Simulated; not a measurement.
## SnO2 (P4_2/mnm): V_Sn, q = −1

How does the lattice of SnO2 (P4_2/mnm) respond to V_Sn at charge −1, and which states lie at the filling edge? The model is a cell of 72 host atoms with 1 Sn taken out.

Calculated with an electronic-structure code; plane-wave PAW DFT, r2SCAN; relaxation and single points of a defect supercell at fixed charge in a uniform background.

## Step 1: Starting point

The cell holds 71 atoms: 23 Sn and 48 O. Cell: a = 9.516 Å, b = 9.516 Å, c = 9.602 Å, α = 90.0°, β = 90.0°, γ = 90.0°. It derives from SnO2 (space group P4_2/mnm). Nearest the centre at fractional (0.500, 0.500, 0.667): O70 at 2.06 Å, O18 at 2.06 Å, O45 at 2.07 Å, O28 at 2.07 Å, O51 at 2.07 Å, O34 at 2.07 Å, Sn62 at 3.20 Å, Sn56 at 3.20 Å. The cell carries charge −1.

Known beforehand: the electronic dielectric constant, (4.60, 4.60, 4.91), and the static one, (13.48, 13.48, 10.42), from a response run on this crystal (DFPT, PBEsol) at that run's own cell.

The cell's shortest repeat is 9.5 Å.

Spin is on, and the cell's moment is fixed at 3 μB.

## Step 2: Geometry, r2SCAN

Random displacements of about 0.05 Å break the site symmetry at the start, so that the relaxation can reach a distorted minimum if there is one. Forces are taken at one point at (¼, ¼, ¼). The cell holds 1 electron more than the neutral one, with a uniform background that keeps it neutral on the whole. The moment is locked at 3 μB to get this spin state; other moments, where tried, are runs of their own.

qm1_M3.relax/input.yaml reads:

```yaml
crystal:
  lattice:
    - [9.51550307, 0.0, 0.0]
    - [0.0, 9.51550307, 0.0]
    - [0.0, 0.0, 9.60204439]
  atoms:
    - { symbol: Sn, position: [0.25, 0.25, 0.16666667] }
    - { symbol: Sn, position: [0.0, 0.0, 0.0] }
    - { symbol: O, position: [0.09702862, 0.40297138, 0.16666667] }
    - { symbol: O, position: [0.40297138, 0.09702862, 0.16666667] }
    - { symbol: O, position: [0.15297138, 0.15297138, 0.0] }
    - { symbol: O, position: [0.34702862, 0.34702862, 0.0] }
    - { symbol: Sn, position: [0.25, 0.25, 0.5] }
    - { symbol: Sn, position: [0.0, 0.0, 0.33333333] }
    - { symbol: O, position: [0.09702862, 0.40297138, 0.5] }
    - { symbol: O, position: [0.40297138, 0.09702862, 0.5] }
    - { symbol: O, position: [0.15297138, 0.15297138, 0.33333333] }
    - { symbol: O, position: [0.34702862, 0.34702862, 0.33333333] }
    - { symbol: Sn, position: [0.25, 0.25, 0.83333333] }
    - { symbol: Sn, position: [0.0, 0.0, 0.66666667] }
    - { symbol: O, position: [0.09702862, 0.40297138, 0.83333333] }
    - { symbol: O, position: [0.40297138, 0.09702862, 0.83333333] }
    - { symbol: O, position: [0.15297138, 0.15297138, 0.66666667] }
    - { symbol: O, position: [0.34702862, 0.34702862, 0.66666667] }
    - { symbol: Sn, position: [0.25, 0.75, 0.16666667] }
    - { symbol: Sn, position: [0.0, 0.5, 0.0] }
    - { symbol: O, position: [0.09702862, 0.90297138, 0.16666667] }
    - { symbol: O, position: [0.40297138, 0.59702862, 0.16666667] }
    - { symbol: O, position: [0.15297138, 0.65297138, 0.0] }
    - { symbol: O, position: [0.34702862, 0.84702862, 0.0] }
    - { symbol: Sn, position: [0.25, 0.75, 0.5] }
    - { symbol: Sn, position: [0.0, 0.5, 0.33333333] }
    - { symbol: O, position: [0.09702862, 0.90297138, 0.5] }
    - { symbol: O, position: [0.40297138, 0.59702862, 0.5] }
    - { symbol: O, position: [0.15297138, 0.65297138, 0.33333333] }
    - { symbol: O, position: [0.34702862, 0.84702862, 0.33333333] }
    - { symbol: Sn, position: [0.25, 0.75, 0.83333333] }
    - { symbol: Sn, position: [0.0, 0.5, 0.66666667] }
    - { symbol: O, position: [0.09702862, 0.90297138, 0.83333333] }
    - { symbol: O, position: [0.40297138, 0.59702862, 0.83333333] }
    - { symbol: O, position: [0.15297138, 0.65297138, 0.66666667] }
    - { symbol: O, position: [0.34702862, 0.84702862, 0.66666667] }
    - { symbol: Sn, position: [0.75, 0.25, 0.16666667] }
    - { symbol: Sn, position: [0.5, 0.0, 0.0] }
    - { symbol: O, position: [0.59702862, 0.40297138, 0.16666667] }
    - { symbol: O, position: [0.90297138, 0.09702862, 0.16666667] }
    - { symbol: O, position: [0.65297138, 0.15297138, 0.0] }
    - { symbol: O, position: [0.84702862, 0.34702862, 0.0] }
    - { symbol: Sn, position: [0.75, 0.25, 0.5] }
    - { symbol: Sn, position: [0.5, 0.0, 0.33333333] }
    - { symbol: O, position: [0.59702862, 0.40297138, 0.5] }
    - { symbol: O, position: [0.90297138, 0.09702862, 0.5] }
    - { symbol: O, position: [0.65297138, 0.15297138, 0.33333333] }
    - { symbol: O, position: [0.84702862, 0.34702862, 0.33333333] }
    - { symbol: Sn, position: [0.75, 0.25, 0.83333333] }
    - { symbol: Sn, position: [0.5, 0.0, 0.66666667] }
    - { symbol: O, position: [0.59702862, 0.40297138, 0.83333333] }
    - { symbol: O, position: [0.90297138, 0.09702862, 0.83333333] }
    - { symbol: O, position: [0.65297138, 0.15297138, 0.66666667] }
    - { symbol: O, position: [0.84702862, 0.34702862, 0.66666667] }
    - { symbol: Sn, position: [0.75, 0.75, 0.16666667] }
    - { symbol: Sn, position: [0.5, 0.5, 0.0] }
    - { symbol: O, position: [0.59702862, 0.90297138, 0.16666667] }
    - { symbol: O, position: [0.90297138, 0.59702862, 0.16666667] }
    - { symbol: O, position: [0.65297138, 0.65297138, 0.0] }
    - { symbol: O, position: [0.84702862, 0.84702862, 0.0] }
    - { symbol: Sn, position: [0.75, 0.75, 0.5] }
    - { symbol: Sn, position: [0.5, 0.5, 0.33333333] }
    - { symbol: O, position: [0.59702862, 0.90297138, 0.5] }
    - { symbol: O, position: [0.90297138, 0.59702862, 0.5] }
    - { symbol: O, position: [0.65297138, 0.65297138, 0.33333333] }
    - { symbol: O, position: [0.84702862, 0.84702862, 0.33333333] }
    - { symbol: Sn, position: [0.75, 0.75, 0.83333333] }
    - { symbol: O, position: [0.59702862, 0.90297138, 0.83333333] }
    - { symbol: O, position: [0.90297138, 0.59702862, 0.83333333] }
    - { symbol: O, position: [0.65297138, 0.65297138, 0.66666667] }
    - { symbol: O, position: [0.84702862, 0.84702862, 0.66666667] }
  host:
    repeats: [2, 2, 3]
    atoms:
      - { symbol: Sn, position: [0.5, 0.5, 0.5] }
      - { symbol: Sn, position: [0.0, 0.0, 0.0] }
      - { symbol: O, position: [0.19405723, 0.80594277, 0.5] }
      - { symbol: O, position: [0.80594277, 0.19405723, 0.5] }
      - { symbol: O, position: [0.30594277, 0.30594277, 0.0] }
      - { symbol: O, position: [0.69405723, 0.69405723, 0.0] }
total_charge: -1
basis:
  ecutwfc: 500
  xc_grid: 2
hamiltonian:
  xc: r2scan
  pseudopotentials: { kind: paw, paw: { folder: soft_1 } }
kpoints:
  mp_grid: { grid: [1, 1, 1], shift: [0.25, 0.25, 0.25] }
magnetization:
  spin_polarized: true
  initial_magnetization: 3
  spin_locking: { lock_magnetization: hard }
scf:
  occupations: { method: fixed }
  max_iter: 80
output:
  forces: true
  charged_corrections:
    epsilon: [4.6, 4.6, 4.91]
    static_epsilon: [13.48, 13.48, 10.42]
    defect_position: [0.5, 0.5, 0.666667]
relax:
  f_tol: 0.02
  max_steps: 80
  random_displacement: { amplitude: 0.05, seed: 7229 }
checkpoint:
  write: "../qm1_M3.relax.run"
  compress: false
  write_wavefunctions: true
  write_every: 100000
```

Command:

```console
$ dft run input.yaml --threads 8 --pin off --max-ram 15073MiB --backend cpu --events-out ev --progress --plain --runs-dir out
```

Numbers of over 12 decimals in the logs are rounded to 6 here.

The log of the run:

```text
[... repeated set-up lines and file paths are left out, and long positions are rounded to six places ...]
Warning: This run holds its total moment fixed (magnetization.spin_locking.lock_magnetization: hard) and mixes its density by anderson or broyden (scf.mixing.algorithm, typed or taken by auto). [...]
Engine: dft, aarch64-unknown-linux-gnu
Pseudopotentials: kind: paw
Pseudopotential: Sn, paw, valence charge 14, recommended cutoff 500 eV (meta_gga), soft_1/Sn.paw
Pseudopotential: O, paw, valence charge 6, recommended cutoff 500 eV (meta_gga), soft_1/O.paw
Functional definition: r2SCAN
  parameter k0 = 0.174
  parameter k1 = 0.065
  parameter a1 = 4.9479
  exchange = r2scan_x(k0 = k0, k1 = k1, a1 = a1)
  correlation = r2scan_c
Crystal: 71 atoms, lattice volume = 869.415 Å³
Basis set: ecut = 500 eV, 22119 PW (Γ), exchange–correlation on 144×144×144 points (8 copies of the dense FFT grid, shifted against one another)
Bands: 378, of which v1, the nominal top of the filled ones, is band 306 counted from 1 (305 counted from 0)
Symmetry: 1 space group operations
k-points: 1
Non-local potential: Sn, projectors of the file, l = 0: 2, l = 1: 2, l = 2: 2, l = 3: 1
Non-local potential: O, projectors of the file, l = 0: 2, l = 1: 2, l = 2: 1
PAW form: soft (Blöchl's): semilocal exchange-correlation on the pseudo side does not see the compensation charge
PAW frozen core: Sn, regenerated for the run's functional (the file was generated under x = pbe(κ = 0.804, μ = 0.219515), c = pbe(β = 0.066725))
PAW frozen core: O, regenerated for the run's functional (the file was generated under x = pbe(κ = 0.804, μ = 0.219515), c = pbe(β = 0.066725))
PAW one-centre angular grid: Sn, 590 points (default); XC on 160 Gauss nodes
PAW one-centre angular grid: O, 302 points (default); XC on 160 Gauss nodes
Initial density: superposition of atomic densities (chi_scale 0.1, normalization cell, long waves kept (reshape's long-wave potential 0.49 eV rms))
Starting moments: Σ|m| = 3 μB on 71 of 71 sites
Initial wavefunctions: pseudopotential atomic-orbital guess
Functional: x = r2scan, c = r2scan; τ floored in thin density (d = 2e-4 eV/Å³)
SCF iter   1: F=—  HF=-166169.232342 eV  |F-HF|=—  |Δ(HF+E_count)|=         —  Δρ=4.85e-2 (↑3.91e-2 ↓4.85e-2)  dr2=5.14e1  dr2_τ=1.60e0  dr2_m=1.85e0  M=3.000 μB ∫|m|=3.222 μB  β_m=1.20  ethr=3.10e-3  ⟨swp⟩=4.0  Hψ=2432  notcnv=0  defer=136
preconditioner: auto → Resta (q_TF=auto, 2.573 Å⁻¹)  ε∞=3.3  [insulator: Δε(μ)=0.119 eV  Ē_g=20.733 eV  n_scr=250 (ndim 8)  ℏωp=31.1 eV  f_vac=0.003  ε∞_Penn≈3.3]
spin=Collinear: Resta preconditioning applied to the charge; magnetization (m = ρ↑ − ρ↓) channel mixes plain (no charge-response kernel on spin).
SCF iter   2: F=—  HF=-166166.216040 eV  |F-HF|=—  |Δ(HF+E_count)|=    3.02e0  Δρ=2.73e-2 (↑2.66e-2 ↓2.73e-2)  dr2=1.74e1  dr2_τ=1.67e-1  dr2_m=1.69e-1  M=3.000 μB ∫|m|=3.400 μB  β_m=1.20  ethr=3.10e-3  ⟨swp⟩=2.0  Hψ=1162  notcnv=0  defer=138  κ⁻¹=1.0e0(r=1)
SCF iter   3: F=—  HF=-166166.996045 eV  |F-HF|=—  |Δ(HF+E_count)|=   7.80e-1  Δρ=2.27e-2 (↑1.63e-2 ↓2.27e-2)  dr2=8.67e0  dr2_τ=1.24e-1  dr2_m=5.21e-1  M=3.000 μB ∫|m|=3.477 μB  β_m=1.20  ethr=2.85e-3  ⟨swp⟩=2.0  Hψ=831  notcnv=0  defer=138  κ⁻¹=2.1e-1(r=2)
SCF iter   4: F=—  HF=-166167.170465 eV  |F-HF|=—  |Δ(HF+E_count)|=   1.74e-1  Δρ=1.45e-2 (↑1.29e-2 ↓1.45e-2)  dr2=3.44e0  dr2_τ=6.76e-2  dr2_m=1.80e-1  M=3.000 μB ∫|m|=3.415 μB  β_m=1.20  ethr=1.42e-3  ⟨swp⟩=2.0  Hψ=933  notcnv=0  defer=139  κ⁻¹=1.2e-1(r=3)
SCF iter   5: F=—  HF=-166167.835476 eV  |F-HF|=—  |Δ(HF+E_count)|=   6.65e-1  Δρ=1.71e-2 (↑7.00e-3 ↓1.71e-2)  dr2=4.12e0  dr2_τ=8.43e-2  dr2_m=4.87e-1  M=3.000 μB ∫|m|=3.457 μB  β_m=1.20  ethr=5.63e-4  ⟨swp⟩=2.0  Hψ=1118  notcnv=0  defer=140  κ⁻¹=3.8e-2(r=4)
SCF iter   6: F=—  HF=-166167.772108 eV  |F-HF|=—  |Δ(HF+E_count)|=   6.34e-2  Δρ=9.95e-3 (↑5.66e-3 ↓9.95e-3)  dr2=1.41e0  dr2_τ=2.64e-2  dr2_m=1.29e-1  M=3.000 μB ∫|m|=3.412 μB  β_m=1.20  ethr=5.63e-4  ⟨swp⟩=2.0  Hψ=929  notcnv=0  defer=140  κ⁻¹=1.1e-2(r=5)
SCF iter   7: F=—  HF=-166167.839827 eV  |F-HF|=—  |Δ(HF+E_count)|=   6.77e-2  Δρ=4.43e-3 (↑2.58e-3 ↓4.43e-3)  dr2=3.08e-1  dr2_τ=5.31e-3  dr2_m=2.21e-2  M=3.000 μB ∫|m|=3.404 μB  β_m=1.20  ethr=2.31e-4  ⟨swp⟩=2.0  Hψ=914  notcnv=0  defer=140  κ⁻¹=2.8e-3(r=6)
SCF iter   8: F=—  HF=-166167.846316 eV  |F-HF|=—  |Δ(HF+E_count)|=   6.49e-3  Δρ=3.01e-3 (↑1.81e-3 ↓3.01e-3)  dr2=1.36e-1  dr2_τ=2.43e-3  dr2_m=1.05e-2  M=3.000 μB ∫|m|=3.397 μB  β_m=1.20  ethr=5.05e-5  ⟨swp⟩=2.0  Hψ=980  notcnv=0  defer=141  κ⁻¹=2.5e-3(r=7)
SCF iter   9: F=—  HF=-166167.862287 eV  |F-HF|=—  |Δ(HF+E_count)|=   1.60e-2  Δρ=2.42e-3 (↑1.17e-3 ↓2.42e-3)  dr2=8.29e-2  dr2_τ=1.14e-3  dr2_m=7.41e-3  M=3.000 μB ∫|m|=3.404 μB  β_m=1.20  ethr=2.23e-5  ⟨swp⟩=2.0  Hψ=950  notcnv=0  defer=141  κ⁻¹=3.6e-4(r=8)
SCF iter  10: F=—  HF=-166167.865862 eV  |F-HF|=—  |Δ(HF+E_count)|=   3.57e-3  Δρ=2.34e-3 (↑9.97e-4 ↓2.34e-3)  dr2=5.94e-2  dr2_τ=7.64e-4  dr2_m=6.65e-3  M=3.000 μB ∫|m|=3.403 μB  β_m=1.20  ethr=1.36e-5  ⟨swp⟩=2.0  Hψ=915  notcnv=0  defer=141  κ⁻¹=5.7e-4(r=8)
[...]
relax step  19: F+E_penalty+E_count = -166170.01709615 eV  Δ(F+E_penalty+E_count) = -1.078e-4 eV  max|allowed force component| = 1.691e-2 eV/Å  Δτ_max = 0.0044 Å  (11 SCF iters, accepted)
NSCF: frozen V_eff on 1 k-points
the band table was solved once a step of the walk had ended and its energy, with any forces and stress, was formed, with the checks that follow a solve (3292 applications of the Hamiltonian). They found nothing against the state; [...]
iter 1 solved again at ethr=1.19e-11 eV; its pass at ethr=3.10e-3 eV (dr2=7.26e-8 eV) is discarded
SCF iter   1: F=—  HF=-166170.017096 eV  |F-HF|=—  |Δ(HF+E_count)|=         —  Δρ=2.59e-6 (↑1.80e-6 ↓2.59e-6)  dr2=7.26e-8  dr2_τ=4.81e-10  dr2_m=2.04e-9  M=3.000 μB ∫|m|=3.370 μB  β_m=1.20  ethr=1.19e-11  ⟨swp⟩=1.0  Hψ=2100  notcnv=0
SCF iter   2: F=-166170.017096 eV  HF=-166170.017096 eV  |F-HF|=1.24e-8  |Δ(HF+E_count)|=   1.32e-8  Δρ=2.23e-6 (↑1.54e-6 ↓2.23e-6)  dr2=5.42e-8  dr2_τ=2.18e-10  dr2_m=1.08e-9  M=3.000 μB ∫|m|=3.370 μB  ethr=1.19e-11  ⟨swp⟩=2.5  Hψ=1411  notcnv=0
SCF 20 converged in 2 iterations: F = -166170.017096 eV  dr2 = 5.42e-8
NSCF: frozen V_eff on 1 k-points
the band table was solved once a step of the walk had ended and its energy, with any forces and stress, was formed, with the checks that follow a solve (2422 applications of the Hamiltonian). They found nothing against the state; [...]
SCF converged after 2 iterations
Stability not checked: this state was not tested for a lower state beside it, because the mixer in use, unlike msr1, does not test its closes by its own steps (another_mixer; see scf.mixing.algorithm and scf.lower_state_search)
Magnetization: 3.0000 μB (307.0000 up, 304.0000 down)
Absolute magnetization: 3.3759 μB (∫|ρ↑−ρ↓|, with the PAW one-centre terms)
Spin contamination: 0.0190 ħ² per cell (⟨S²⟩ above its minimum at these occupations)
Per-site moments (μB) at R_I (Å): [(-0.000138681, 0.844843), (-1.6662173371584898e-5, 0.847407), (0.000930449, 0.848337), [... 68 left out ...]
Free energy (F): -166170.017096 eV
Harris-Foulkes:  -166170.017096 eV  (|F-HF|=1.24e-8)
Internal energy: -166170.017096 eV  (E = F + TS)
E sigma→0 (E₀):  -166170.017096 eV
Fermi energy:    8.711410 (↑ 8.576725, ↓ 8.711410) eV
--- Per-component energies (eV) ---
  E_band       = -2129.172654
  E_kinetic    = 12084.686854
  E_local      = -39121.301969  (includes V_loc(G=0)·N_el)
  E_nonlocal   = 5835.796980
  E_hartree    = 17739.714337
  E_xc         = -6044.036953
  E_vxc        = -6833.190479  (∫ρ·V_xc dr)
  E_paw        = -109119.865056  (= ΣΔE_a)
  E_vpaw       = -10004.422126  (= ΣTr[D̂ρ^β])
  E_aug_tail   = 0.014736  (compensation charges beyond the density's cutoff)
  E_vtau       = 429.814845  (kinetic-family band-sum trace: ∫τ·v_τ [+ j·A + Jᵃ·Aᵃ] dr)
  E_ewald      = -47560.405237
  E_core_change = 15.379213  (= ΣΔE_core)
  E_smearing   = -0.000000  (= −TS)
  E_closure    = -0.000000  (closes the sum)
  E_deformation_potential = -17.149594  (in the stress; not in F)
  Σ components = -166170.017096   (vs F -166170.017096, Δ=0.00e0)
--- Forces (eV/Å), atoms counted from 1 ---
  atom   1  Sn     0.00114789     0.00186636    -0.00042061
  atom   2  Sn     0.00223690     0.00255347    -0.00693515
  [... 15 atoms left out ...]
  atom  18  O     -0.00974080    -0.00859866    -0.00063549
  [... 9 atoms left out ...]
  atom  28  O     -0.00106215    -0.00033283    -0.00073140
  [... 5 atoms left out ...]
  atom  34  O      0.00178038    -0.00112854    -0.00159690
  atom  35  O      0.00146009     0.00848155    -0.00089850
  [... 9 atoms left out ...]
  atom  45  O     -0.00119741     0.00308571    -0.00059722
  [... 5 atoms left out ...]
  atom  51  O      0.00098006     0.00494107     0.00157076
  [... 1 atom left out ...]
  atom  53  O      0.00269772    -0.00358803     0.00161811
  [... 2 atoms left out ...]
  atom  56  Sn    -0.00095026    -0.00593508     0.00318206
  [... 5 atoms left out ...]
  atom  62  Sn    -0.00080862    -0.00842863    -0.00016037
  [... 7 atoms left out ...]
  atom  70  O     -0.00037102    -0.00332944    -0.00048344
  [... 1 atom left out ...]
  max |Σ_I F_I| component: 2.36e-3 eV/Å
--- Charged-cell corrections in eV (Makov–Payne, q = -1.000 e, ε = [13.480, 13.480, 10.420]) ---
  F (periodic)     = -166170.017096  (uncorrected; the corrections below are reported, never added to it)
  E_corr1          = +0.171879  (monopole, q²α_M/2ε̄L, of the cell on which ε is isotropic)
  F Makov-Payne    = -166169.845217  (F + E_corr1; no measured alignment; for a localised charge, not one spread in a band: unchecked)
  no potential alignment in this run, which stands beside a crystal: run the host's input off dft write-host-input, and read the two finished runs by dft place-levels (neither reads a slab, a wire or a sheet, whose cell leaves a vacuum)
--- Band table (eV) ---
  k-point 0 ↑: bands = ["-13.3048", "-13.2999", "-13.2347", "-13.2239", [... 370 left out ...] "20.4317", "20.4790", "20.5229", "20.6248"]
  k-point 0 ↓: bands = ["-13.2977", "-13.2865", "-13.2158", "-13.1861", [... 370 left out ...] "20.4585", "20.5078", "20.5523", "20.6369"]
--- Relaxed structure (19 steps of the walk, 15 accepted, 0 SCFs on fresh bases) ---
  F+E_penalty+E_count = -166170.01709615 eV   max|allowed force component| = 1.691e-2 eV/Å
  atoms:
    - { symbol: Sn, position: [0.248892, 0.249308, 0.166795] }
    - { symbol: Sn, position: [-0.006148, 0.002450, 0.000486] }
    [... 15 atoms left out ...]
    - { symbol: O, position: [0.350186, 0.349681, 0.666682] }
    [... 9 atoms left out ...]
    - { symbol: O, position: [0.396002, 0.597885, 0.491942] }
    [... 5 atoms left out ...]
    - { symbol: O, position: [0.380286, 0.588474, 0.848779] }
    - { symbol: O, position: [0.148306, 0.659120, 0.667118] }
    [... 9 atoms left out ...]
    - { symbol: O, position: [0.587823, 0.379771, 0.484189] }
    [... 5 atoms left out ...]
    - { symbol: O, position: [0.597612, 0.395623, 0.842007] }
    [... 1 atom left out ...]
    - { symbol: O, position: [0.658963, 0.148556, 0.666524] }
    [... 2 atoms left out ...]
    - { symbol: Sn, position: [0.507186, 0.492260, -0.002517] }
    [... 5 atoms left out ...]
    - { symbol: Sn, position: [0.491755, 0.507463, 0.335603] }
    [... 7 atoms left out ...]
    - { symbol: O, position: [0.654877, 0.655317, 0.666903] }
    [... 1 atom left out ...]
```

It took 12 min on 8 threads of Arm Neoverse V2, shared host; peak memory 4.9 GiB.

Relaxation path:

```
step  energy less that of the first step (eV)  largest force component (eV/Å)
   1                                   0.0000                          2.6486
   2                                  -1.7318                          0.6399
   3                                  -1.9202                          0.6311
   4                                  -1.9087                          0.7446
   5                                  -2.0248                          0.1970
   6                                  -2.0665                          0.3023
   7                                  -2.0888                          0.2317
   8                                  -2.1047                          0.0766
   9                                  -2.1073                          0.0752
  10                                  -2.1092                          0.0770
  11                                  -2.1174                          0.1255
  12                                  -1.4521                          2.2094
  13                                  -2.1221                          0.1003
  14                                  -2.1125                          0.3673
  15                                  -2.1310                          0.0949
  16                                  -2.1339                          0.0852
  17                                  -2.1117                          0.3391
  18                                  -2.1353                          0.0259
  19                                  -2.1354                          0.0169
```

Relaxation steps 4, 12, 14, 17 were tried and not accepted.

The atoms that moved most (Å, from the sites as typed, ahead of the random displacement, the mean shift of all atoms taken out):

```
atom      dx      dy      dz  length
 O45  -0.086  -0.221  -0.153   0.283
 O34  -0.214  -0.082   0.147   0.272
 O51   0.008  -0.071   0.082   0.108
Sn62  -0.076   0.070   0.020   0.106
Sn56   0.070  -0.074  -0.026   0.106
 O28  -0.064   0.007  -0.079   0.102
Sn43   0.077  -0.030   0.026   0.087
Sn31  -0.027   0.074  -0.026   0.083
```

The largest force component ends at 0.0169 eV/Å, within the tolerance of 0.02 eV/Å. The energy fell by 2.14 eV, counted from the randomly displaced start.

Neighbours of the ideal centre at the end:

```csv
atom,distance (Å)
O18,2.019
O70,2.087
O28,2.159
O51,2.164
O34,2.250
O45,2.253
Sn56,3.178
Sn62,3.181
```

(Continued in part 2 of 2.)

[Logs are printed without paths, hosts, clocks, repeated set-up lines and the standing remarks that a program may print on its own settings, such as how far it seeks lower states.]

[Hosts, paths, dates, database ids (printed as entryN), source tags and the programs' standing remarks are cut or masked in the printed files.]

[A defect's name tells the site on which it was built; relaxed atoms can leave that site.]

[For some hosts the program warned that the k-mesh of the response run may be too coarse for force constants and the static dielectric constant; such warnings are not shown here.]
